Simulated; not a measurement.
System: Zr3N4 (R-3m).

It takes space group R-3m (No. 166, trigonal). Conventional cell: a = 3.435 Å, b = 3.435 Å, c = 25.352 Å, α = 90.00°, β = 90.00°, γ = 120.00°. Nearest to Zr lie 7 N at 2.05 to 2.60 Å. Zr has 6 N at 2.29 Å nearest. Nearest to N lie 6 Zr at 2.29 to 2.60 Å. N has 4 Zr at 2.05 to 2.28 Å nearest. Farther neighbours and most contacts between anions are not listed.

```xyz
7
Lattice="1.7177 0.9917 8.4507 -1.7177 0.9917 8.4507 0.0000 -1.9835 8.4507" Properties=species:S:1:pos:R:3 pbc="T T T"
Zr    0.0000    0.0000    5.6270
Zr    0.0000    0.0000   19.7251
Zr    0.0000    0.0000    0.0000
N     0.0000    0.0000   15.7634
N     0.0000    0.0000   22.0041
N     0.0000    0.0000    3.3480
N     0.0000    0.0000    9.5886
```

The cell and positions are those that the Materials Project relaxed with its own functionals (PBE, PBE+U or r2SCAN), kept fixed.

Gaps computed with an electronic-structure code without a self-energy: LDA 1.04 eV and PBE0 2.62 eV. The mean ε∞ by LDA perturbation theory is 11.07.

Q: What gap should G0W0 on LDA give (6×6×6 mesh, 684 empty bands, screening to 230 eV, PAW set soft_1 files)?

About 1.73 eV: on its mesh the run moves the gap from 1.04 eV by +0.69 eV. Among the scalar-relativistic levels given, LDA is nearest (−0.69 eV). One-shot corrections scale roughly with one over ε∞, here 0.09. Bands and cutoff are finite, so the gap is not at the basis limit. The miss can reach some tenths of an eV and take either sign; the mesh is an error of its own. The many-body steps are scalar-relativistic: spin-orbit coupling is not in them.

Measured cost of this study's runs, whether or not they are used above (Zr3N4, 7 atoms, cutoff 420 eV), all on 1 × NVIDIA H100 80GB HBM3 (shared by up to 3 runs) with 4 threads of AMD EPYC 7R13 (Zen 3), shared host:

| run | level | k-mesh | empty bands | screening cutoff | frequencies | wall time |
| --- | --- | --- | --- | --- | --- | --- |
| SCF and bands | LDA | 8×8×8 | – | – | – | 9.7 s |
| G0W0 | LDA | 6×6×6 | 684 | 230 eV | contour deformation | 5.4 min |
| dielectric response | LDA | 8×8×8 | – | – | – | 68 s |
| SCF and bands | PBE0 | 6×6×6 | – | – | – | 33 s |

[Paths, hosts, dates, memory and timing lines, banners, echoed tables and standing remarks are left out of the program output.]

[Logs are printed without paths, hosts, clocks, repeated set-up lines and the standing remarks that a program may print on its own settings, such as how far it seeks lower states.]

[Runs of the session that timed out or met a known fault of the program may be left out.]

[Cells called generated may have been cut or substituted from an entry of the Crystallography Open Database or the Materials Project.]

[Hosts, paths, dates, database ids (printed as entryN), source tags and the programs' standing remarks are cut or masked in the printed files.]
